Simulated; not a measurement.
# H_C in SiC (F-43m), charge −1, part 2 of 2

Aim: the structure, spin and electronic states of H_C in SiC (F-43m) with charge −1. The model is a cell of 54 host atoms with 1 C taken out and 1 H put in.

Plane-wave PAW DFT, r2SCAN and PBEsol; relaxation and single points of a defect supercell at fixed charge in a uniform background.

So far: The starting structure; Relaxing the atoms, r2SCAN.

## Step 3: Levels and charges at this geometry

Level of this step: plane-wave PAW DFT, r2SCAN; single point of a charged defect supercell on the structure relaxed with r2SCAN.

This run also reports how far each state near the gap is spread.

Input file qm1.point/input.yaml:

```yaml
crystal:
  checkpoint: "../qm1.relax.run"
  host: checkpoint
total_charge: -1
basis:
  ecutwfc: 500
  xc_grid: 2
hamiltonian:
  xc: r2scan
kpoints:
  mp_grid: { grid: [2, 2, 2], shift: [0.5, 0.5, 0.5] }
scf:
  occupations: { method: fixed }
  max_iter: 80
output:
  forces: true
  eigenvalues: true
  charged_corrections:
    epsilon: 7.01
    static_epsilon: 10.34
    defect_position: [0.416667, 0.416667, 0.416667]
  eigenstates: { localisation: true }
  populations: true
  band_densities: [{ bands: [v1, v1] }, { bands: [c1, c1] }]
  write_density: true
  write_potential: true
  volumetric_format: npy
  elf: true
checkpoint:
  read: "../qm1.relax.run"
  write: "../qm1.point.run"
  compress: false
  write_wavefunctions: false
  write_every: 100000
```

Started as:

```sh
$ dft run input.yaml --threads 4 --pin off --max-ram 7536MiB --backend cpu --events-out ev --progress --plain --runs-dir out
```

Numbers of over 12 decimals in the logs are rounded to 6 here.

The program printed:

```text
[...]
crystal.checkpoint: the structure is that of <dir>, a `relax` run, at its step 16: its result, under r2scan at a charge of -1 e; 54 atoms read, 0 with a starting moment; crystal.structure_sha256 for this input is
[...]
Crystal: 54 atoms, lattice volume = 558.130 Å³
Basis set: ecut = 500 eV, 14163 PW (Γ), exchange–correlation on 144×144×144 points (8 copies of the dense FFT grid, shifted against one another)
Bands: 161, of which v1, the nominal top of the filled ones, is band 107 counted from 1 (106 counted from 0)
Symmetry: 1 space group operations
[...]
k-points: 4 of 8 (time reversal used)
[...]
SCF iter   1: F=—  HF=-23813.967052 eV  |F-HF|=—  |Δ(HF+E_count)|=         —  Δρ=1.06e-6  dr2=4.87e-9  dr2_τ=1.47e-10  ethr=7.21e-12  ⟨swp⟩=3.0  Hψ=1509  notcnv=0
[...]
SCF iter   2: F=-23813.967052 eV  HF=-23813.967052 eV  |F-HF|=1.76e-9  |Δ(HF+E_count)|=   2.63e-9  Δρ=6.75e-7  dr2=2.03e-9  dr2_τ=2.40e-11  ethr=2.28e-12  ⟨swp⟩=7.0  Hψ=2796  notcnv=0
SCF 1 converged in 2 iterations: F = -23813.967052 eV  dr2 = 2.03e-9
[...]
SCF converged after 2 iterations
Free energy (F): -23813.967052 eV
[...]
Internal energy: -23813.967052 eV  (E = F + TS)
E sigma→0 (E₀):  -23813.967052 eV
Fermi energy:    11.328467 eV
[...]
--- Forces (eV/Å), atoms counted from 1 ---
  atom   1  Si     0.00133093    -0.00246817    -0.00064334
  atom   2  C      0.00126962     0.00011912     0.00047474
  [... 9 atoms left out ...]
  atom  12  C     -0.00121114    -0.00422287     0.00296905
  [... 11 atoms left out ...]
  atom  24  C      0.00069130     0.00096413     0.00417085
  [... 2 atoms left out ...]
  atom  27  Si    -0.00052239    -0.01001115    -0.01002648
  atom  28  H      0.00074086     0.00591025     0.00256708
  atom  29  Si     0.00563665    -0.00726593    -0.00531964
  atom  30  C     -0.00981038    -0.00661287    -0.00428530
  [... 1 atom left out ...]
  atom  32  C      0.00232084     0.00125583    -0.00434650
  atom  33  Si     0.00417507     0.00815618     0.00685567
  atom  34  C     -0.00164970    -0.00096917    -0.00408552
  [... 10 atoms left out ...]
  atom  45  Si    -0.00271161     0.00719009     0.00418637
  [... 9 atoms left out ...]
  max |Σ_I F_I| component: 7.23e-3 eV/Å
--- Charged-cell corrections in eV (Makov–Payne, q = -1.000 e, ε = 7.010 of the electrons, 10.340 with the ions) ---
[...]
E_corr1          = +0.360301  (monopole, q²α_M/2εL)
  F Makov-Payne    = n/a  (the rows are of the electrons' constant alone; dft place-levels tells what screens the charge)
[...]
--- Band table (eV) ---
[...]
[... further k-points left out ...]
--- Löwdin populations: 54 sites ---
  site symbol       q [e]
     0     Si      2.9108
     1      C      5.0286
  [... 9 atoms left out ...]
    11      C      5.0199
  [... 11 atoms left out ...]
    23      C      4.9731
  [... 2 atoms left out ...]
    26     Si      3.2651
    27      H      1.1351
    28     Si      3.2800
    29      C      5.0252
  [... 1 atom left out ...]
    31      C      4.9733
    32     Si      3.2793
    33      C      5.0241
  [... 10 atoms left out ...]
    44     Si      3.2649
  [... 9 atoms left out ...]
  spilling = 0.010727 (of n_electrons = 214.000000)
--- Band densities, each state counted as filled ---
  window                                       electrons  max residual (eV)  cut levels
  bands: [v1, v1]                               2.000000             1.3e-9           0
  bands: [c1, c1]                               2.000000             2.8e-5           0
```

It took 25 s on 4 threads of Arm Neoverse V1, shared host; peak memory 2.4 GiB; 97 s of CPU time.

States next to the filling edge at the first k-point, on the run's own zero (eigenstates.tsv). The participation number counts the atoms that a state is spread over, of 54; bands count from 0.

```
spin  band  energy (eV)  occupation  participation  largest share on  share
both   101        8.522        2.00           35.5               C54   0.05
both   102        8.537        2.00           33.5               C54   0.06
both   103        8.943        2.00           34.8               C18   0.05
both   104        8.972        2.00           34.9                C6   0.04
both   105        9.742        2.00           14.3               H28   0.14
both   106       11.329        2.00           13.2              Si27   0.16
both   107       11.971        0.00           45.2              Si29   0.05
both   108       12.112        0.00           49.2              Si29   0.03
both   109       12.218        0.00           49.2              Si27   0.03
both   110       12.397        0.00           14.5              Si29   0.15
both   111       12.737        0.00           46.0              Si29   0.05
```

Under r2SCAN at the first k-point of a 2×2×2 shifted mesh, the highest filled state is spread over 13 of 54 atoms, and the lowest empty one, 0.64 eV above it, is spread over 45 of 54 atoms.

Löwdin populations of the atoms near the centre, and their excess over far atoms of the same element, which can also hold differences between inequivalent host sites (the log counts sites from 0):

```
atom  distance from the centre (Å)  electrons  excess
 H28                          0.96      1.135       -
Si29                          1.74      3.280   0.370
Si33                          1.75      3.279   0.369
Si45                          1.95      3.265   0.354
Si27                          1.95      3.265   0.355
 C24                          2.99      4.973  -0.057
 C32                          3.00      4.973  -0.056
 C12                          3.09      5.020  -0.010
```

Smooth density of the highest filled band in the ac plane at fractional y = 0.417, through the centre, with atoms of C and Si within 0.45 Å of it.

Values in Å⁻³, 13 rows by 16 columns, each cell a mean:
```
0.00 0.00 0.00 0.00 0.00 0.01 0.01 0.01 0.00 0.00 0.00 0.00 0.00 0.01 0.01 0.01
0.00 0.00 0.00 0.00 0.00 0.00 0.01 0.00 0.00 0.00 0.00 0.00 0.00 0.00 0.00 0.01
0.01 0.01 0.01 0.00 0.00 0.01 0.02 0.01 0.00 0.00 0.00 0.00 0.00 0.00 0.00 0.00
0.00 0.01 0.02 0.01 0.00 0.01 0.03 0.01 0.00 0.00 0.00 0.00 0.00 0.00 0.00 0.00
0.00 0.00 0.00 0.00 0.00 0.00 0.01 0.00 0.00 0.00 0.00 0.00 0.00 0.00 0.00 0.00
0.00 0.00 0.00 0.01 0.02 0.01 0.02 0.01 0.01 0.00 0.00 0.00 0.00 0.00 0.00 0.00
0.01 0.02 0.01 0.02 0.04 0.03 0.01 0.03 0.03 0.01 0.01 0.01 0.01 0.01 0.01 0.01
0.05 0.05 0.04 0.02 0.08 0.08 0.02 0.03 0.09 0.07 0.02 0.06 0.05 0.04 0.03 0.03
0.02 0.01 0.02 0.01 0.05 0.13 0.07 0.01 0.07 0.13 0.04 0.01 0.02 0.01 0.02 0.02
0.01 0.00 0.00 0.01 0.01 0.03 0.05 0.01 0.01 0.05 0.03 0.00 0.01 0.01 0.00 0.00
0.00 0.00 0.00 0.00 0.00 0.00 0.01 0.00 0.00 0.00 0.00 0.00 0.00 0.00 0.00 0.00
0.00 0.00 0.00 0.00 0.00 0.00 0.02 0.02 0.00 0.00 0.01 0.02 0.01 0.00 0.00 0.00
0.00 0.00 0.00 0.00 0.00 0.01 0.02 0.01 0.00 0.00 0.00 0.01 0.01 0.02 0.01 0.00
```
Columns run along a (9.2 Å), rows up along c (9.2 Å). Atoms in or near the plane, at fractional coordinates: C at (0.08, 0.08), C at (0.08, 0.42), C at (0.08, 0.75), C at (0.42, 0.08), Si at (0.33, 0.65), C at (0.42, 0.75), C at (0.76, 0.08), C at (0.75, 0.42), C at (0.75, 0.75).

Smooth density of the lowest empty band in the ac plane at fractional y = 0.417, through the centre, with atoms of C and Si within 0.45 Å of it.

Ten steps, logarithmic in the rise over the least value, from '0' (0.05 × 1e-2 Å⁻³) to '9' (2.28 × 1e-2 Å⁻³), each cell a mean:
```
53222256754454456654565556
64211246765444445653234456
66421135665444433442012346
77531113566434421354102345
78753212467533431466422345
67886433467654332466542334
67998544468976433356653234
56887446656876544434554344
44555357875555445532333445
43223578998754344532123344
33213579999875434432222333
45643578999876533554432234
77874467877777643787764346
89997368876678864799886446
89888458987678986589787546
67656558998778998567656655
55413457898777898644423555
43201345677766677632311344
32211234455544445554322233
34320124566533223577532212
45642013689853322689742101
45664123468864332478753210
25565344446653343357875332
33454356545653355556886554
```
Columns run along a (9.2 Å), rows up along c (9.2 Å). Atoms in or near the plane, at fractional coordinates: C at (0.08, 0.08), C at (0.08, 0.42), C at (0.08, 0.75), C at (0.42, 0.08), Si at (0.33, 0.65), C at (0.42, 0.75), C at (0.76, 0.08), C at (0.75, 0.42), C at (0.75, 0.75).

ELF in the ac plane at fractional y = 0.417, through the centre, with atoms of C and Si within 0.45 Å of it. It is the smooth field of the valence electrons, not physical close to the nuclei.

Ten even steps from '_' (0.05) to '@' (0.88), each cell a mean:
```
--##%%####%%**::..++%%%%####%%++..::**######%%%%==..
====------------========--------==++====--------====
@@%%++::____..++%%@@##==..____::**@@@@##--____..--##
@@@@%%++..__..++%%@@@@##==____::**@@@@@@**::____--##
##****##++::..++####**####==..::**####**##**--..--##
%%--..++%%**--++%%##....##%%++--**%%++__--%%##====##
@@##--++@@@@**==%%@@**::**@@@@++**@@@@==--%%@@##==##
%%@@%%##@@@@##::==@@@@##%%@@@@**--##@@@@##%%@@@@==--
--########%%##--::==####**##%%++..::**##########==..
++====----==++++++++**++--------==++++==--::------==
@@%%++..__..--##%%@@%%**--____::**@@@@##--____..==%%
@@@@%%==..__::++%%@@@@##==..__..**@@@@@@**::____--##
##****##==::--==++++++++====::::++####**##**--..--##
%%--..++##**++**++--....--++**++**%%**..::%%##====##
@@##--++@@%%####%%**--::--++%%##**%%%%++::%%@@##==##
%%@@%%##@@@@##++##%%********%%##++**@@@@##%%@@@@++==
--**########**----**####%%######==--++##########==..
++==------------==++++++++++++++++++====----------==
@@%%++::____..++%%%%##--......::++%%%%**--______--##
@@@@%%++..__..++%%@@@@**::____..++%%@@@@##::____--##
%%****##++....==####**##**--....++####**##**--..--##
%%--__++%%**--++%%**..::##%%++--**%%**..--####==--##
@@##--==@@@@**==%%@@++::**@@%%++**@@@@==::##@@##==##
%%@@%%##@@@@##--++@@@@####@@@@**--##@@@@##%%@@@@++--
```
Columns run along a (9.2 Å), rows up along c (9.2 Å). Atoms in or near the plane, at fractional coordinates: C at (0.08, 0.08), C at (0.08, 0.42), C at (0.08, 0.75), C at (0.42, 0.08), Si at (0.33, 0.65), C at (0.42, 0.75), C at (0.76, 0.08), C at (0.75, 0.42), C at (0.75, 0.75).

## Step 4: Single point on the relaxed structure, PBEsol

PBEsol on the same structure is run to see how far the result rests on the functional, though not on the errors that semilocal functionals share.

Input file qm1.pbesol/input.yaml:

```yaml
crystal:
  checkpoint: "../qm1.relax.run"
  host: checkpoint
total_charge: -1
basis:
  ecutwfc: 420
  xc_grid: 2
hamiltonian:
  xc: pbesol
kpoints:
  mp_grid: { grid: [2, 2, 2], shift: [0.5, 0.5, 0.5] }
scf:
  occupations: { method: fermi_dirac, width: 0.01 }
  max_iter: 80
output:
  forces: true
  eigenvalues: true
  charged_corrections:
    epsilon: 7.01
    static_epsilon: 10.34
    defect_position: [0.416667, 0.416667, 0.416667]
checkpoint:
  write: "../qm1.pbesol.run"
  compress: false
  write_wavefunctions: false
  write_every: 100000
```

The program printed:

```text
[...]
Crystal: 54 atoms, lattice volume = 558.130 Å³
Basis set: ecut = 420 eV, 10969 PW (Γ), exchange–correlation on 128×128×128 points (8 copies of the dense FFT grid, shifted against one another)
Bands: 161, of which v1, the nominal top of the filled ones, is band 107 counted from 1 (106 counted from 0)
Symmetry: 1 space group operations
[...]
k-points: 4 of 8 (time reversal used)
[...]
SCF iter   1: F=—  HF=-23209.239499 eV  |F-HF|=—  |Δ(HF+E_count)|=         —  Δρ=1.37e-2  dr2=2.25e0  ethr=1.77e-3  ⟨swp⟩=6.0  Hψ=2961  notcnv=0  defer=87
[...]
SCF iter   3: F=—  HF=-23208.664343 eV  |F-HF|=—  |Δ(HF+E_count)|=   3.30e-2  Δρ=2.21e-3  dr2=6.22e-2  ethr=7.70e-5  ⟨swp⟩=3.0  Hψ=771  notcnv=0  defer=43
[...]
--- Forces (eV/Å), atoms counted from 1 ---
  atom   1  Si    -0.01009638    -0.01508911    -0.01366922
  atom   2  C      0.03134784    -0.00501309    -0.00520961
  [... 9 atoms left out ...]
  atom  12  C     -0.07041834    -0.02838289     0.01582480
  [... 11 atoms left out ...]
  atom  24  C      0.09425041    -0.01949456     0.02809453
  [... 2 atoms left out ...]
  atom  27  Si    -0.29318540    -0.12770031    -0.14362253
  atom  28  H     -0.01036421    -0.05705530    -0.05458243
  atom  29  Si     0.02287173     0.18257901    -0.14982383
  atom  30  C     -0.04777571    -0.03607022     0.01123105
  [... 1 atom left out ...]
  atom  32  C      0.09321686     0.02548061    -0.02772471
  atom  33  Si     0.02451132    -0.11725376     0.21593114
  atom  34  C     -0.04275489     0.01014655    -0.03329250
  [... 10 atoms left out ...]
  atom  45  Si    -0.21760749     0.15802733     0.17011119
  [... 9 atoms left out ...]
  max |Σ_I F_I| component: 3.07e-6 eV/Å
[...]
E_corr1          = +0.360301  (monopole, q²α_M/2εL)
[...]
--- Band table (eV) ---
[...]
[... further k-points left out ...]
[key lines of the parts left out:]
SCF converged after 11 iterations
Free energy (F): -23208.658502 eV
Fermi energy:    11.055806 eV
```

The job ended after 27 s (4 threads; peak memory 1.9 GiB; 1.7 min of CPU time).

Under PBEsol at a 2×2×2 shifted mesh the largest force component on this structure is 0.29 eV/Å, so it isn't at rest in these settings. Filled and empty levels lie 0.02 eV apart, against 0.11 eV under r2SCAN at the same k-points.

From the caveats of place-levels on the r2SCAN run of this state at a 2×2×2 shifted mesh, each cut to its opening words:

- charge −1: it parts from the run at its places by a charge that spreads by about 1.5 Å along one vector (1.3 Å or more is wide), by its potential at epsilon 7.01, taken [...]
- charge −1: a band-filling correction moves a carrier to the host's band edge, which changes its energy by -0.353 eV
- charge −1: its alignment with the host at atomic sites is doubtful: the mean over the far sites moves by +0.0799 eV from their farther parts to their nearer, more than [...]

## Step 5: What came out

```json
{
  "charge": "−1",
  "total moment": "none, the run has no spin polarisation",
  "energy gained in the first finished relaxation of this state as set up": "2.83 eV, from the randomly displaced start",
  "largest displacement from the ideal sites (r2SCAN)": "0.96 Å",
  "neighbours of H28 (r2SCAN)": "Si 1.60, Si 1.61, Si 2.48, Si 2.48, C 2.53, C 2.53, C 2.53, C 2.54 Å",
  "move of H28 off its site": "0.96 Å",
  "highest filled state at the first k-point": "spread over 13 of 54 atoms",
  "lowest empty state at the first k-point": "0.64 eV above it, spread over 45 of 54 atoms"
}
```

In words: At charge −1 the cell relaxes by 2.83 eV from its start (a figure that depends in part on that start) in its first finished relaxation; after the last one (r2SCAN) atoms stand up to 0.96 Å from the ideal sites; at the first k-point the highest filled state is spread over 13 of 54 atoms and the lowest empty one lies 0.64 eV above it. place-levels (r2SCAN) holds charge −1 at 0 μB (lowest) and 2 μB (0.13 eV over the lowest), and puts (0/−1) at 1.97 eV (with band filling) above the valence top, with a gap of 1.71 eV. The energy fell by 2.827 eV from the randomly displaced start; against the sites as typed, H28 ends farthest off, by 0.96 Å, once the mean shift is taken out. H28 ends 0.96 Å from where it was put, so the defect's name tells the start alone. Against a neutral run at the same places, place-levels reads the difference in charge as wide (1.50 Å where it is widest against the cell, wide from 1.31 Å); the carrier so read can be that of either run. Under r2SCAN at a 2×2×2 shifted mesh, the place-levels run that reads this state adds a band-filling term of -0.35 eV, which it does where it finds carriers beyond a band edge of the host. Under PBEsol at a 2×2×2 shifted mesh, the place-levels run that reads this state adds a band-filling term of -0.55 eV, which it does where it finds carriers beyond a band edge of the host. What this leaves open: r2SCAN makes the gap too small and tends to spread out bound carriers.

[Logs are printed without paths, hosts, clocks, repeated set-up lines and the standing remarks that a program may print on its own settings, such as how far it seeks lower states.]

[Hosts, paths, dates, database ids (printed as entryN), source tags and the programs' standing remarks are cut or masked in the printed files.]

[A defect's name tells the site on which it was built; relaxed atoms can leave that site.]

[For some hosts the program warned that the k-mesh of the response run may be too coarse for force constants and the static dielectric constant; such warnings are not shown here.]
